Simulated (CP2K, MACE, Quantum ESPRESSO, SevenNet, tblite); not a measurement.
# Bulk modulus two ways: fluorite-type NbH2, an end member of the NbH2–ScH2 series (96 atoms), MACE MP-0b3 medium

The cell holds 96 atoms (32 Nb and 64 H). Recipe: fluorite-type NbH2, 2 x 2 x 2 conventional cells, 0 of 32 Nb sites given to Sc at random (x = 0.000), lattice by Vegard's rule (a = 4.563 Å); every coordinate displaced by a Gaussian of 0.02 Å. Then the atoms were relaxed with MACE MP-0b3 medium in the fixed cell.

Calculated with MACE MP-0b3 medium: MACE MP-0b3 medium, trained on PBE(+U) plane-wave data, no dispersion term. The cell is scaled evenly by ±3 % in volume, with fractional positions held.

```
volume (Å³/atom)  energy less the middle row's (meV/atom)  pressure (GPa)
          7.6797                                    5.984           7.460
          7.9172                                    0.000           0.761
          8.1547                                    3.325          -5.121
```

Task: Find the bulk modulus at the middle volume from the pressures and from the energies, and check the printed pressure against the slope of the energy (1 meV/Å³ = 0.16022 GPa).

Worked:

The step is h = 0.2375 Å³. From pressures: B = −V dP/dV = 7.9172 × (7.460 − (-5.121)) / (2 × 0.2375) = 210 GPa.

From energies: B = V d²E/dV² = 7.9172 × (5.984 + (3.325)) / 0.2375² = 1307 meV/Å³ = 209 GPa.

Slope: P = −dE/dV = −(3.325 − (5.984)) / (2 × 0.2375) = 5.60 meV/Å³ = 0.90 GPa, against 0.76 GPa printed.

The two moduli agree within 0 %.

A central difference over ±3 % overstates P by about B(1 + B′)(0.03)²/6, some 0.16 GPa for B′ = 4.

Limits: three points, a static cell at zero temperature, the cell shape held; the modulus is that at 0.8 GPa, not at zero pressure.

Wall times in the study that this comes from, which may hold more runs than are used here (MACE, NbH2, 96 atoms), on shared hosts:

| run | hardware | runs | wall time |
| --- | --- | --- | --- |
| relaxation | 4 threads of Arm Neoverse V2 | 1 | 31 s |
| single point | 1 thread of Arm Neoverse V2 | 3 | 9.4 to 9.6 s each |

[Logs are printed without paths, hosts, clocks, repeated set-up lines and the standing remarks that a program may print on its own settings, such as how far it seeks lower states.]

[Hosts, paths, dates, database ids (printed as entryN), source tags and the programs' standing remarks are cut or masked in the printed files.]

[This study's Quantum ESPRESSO runs used version 7.5.]
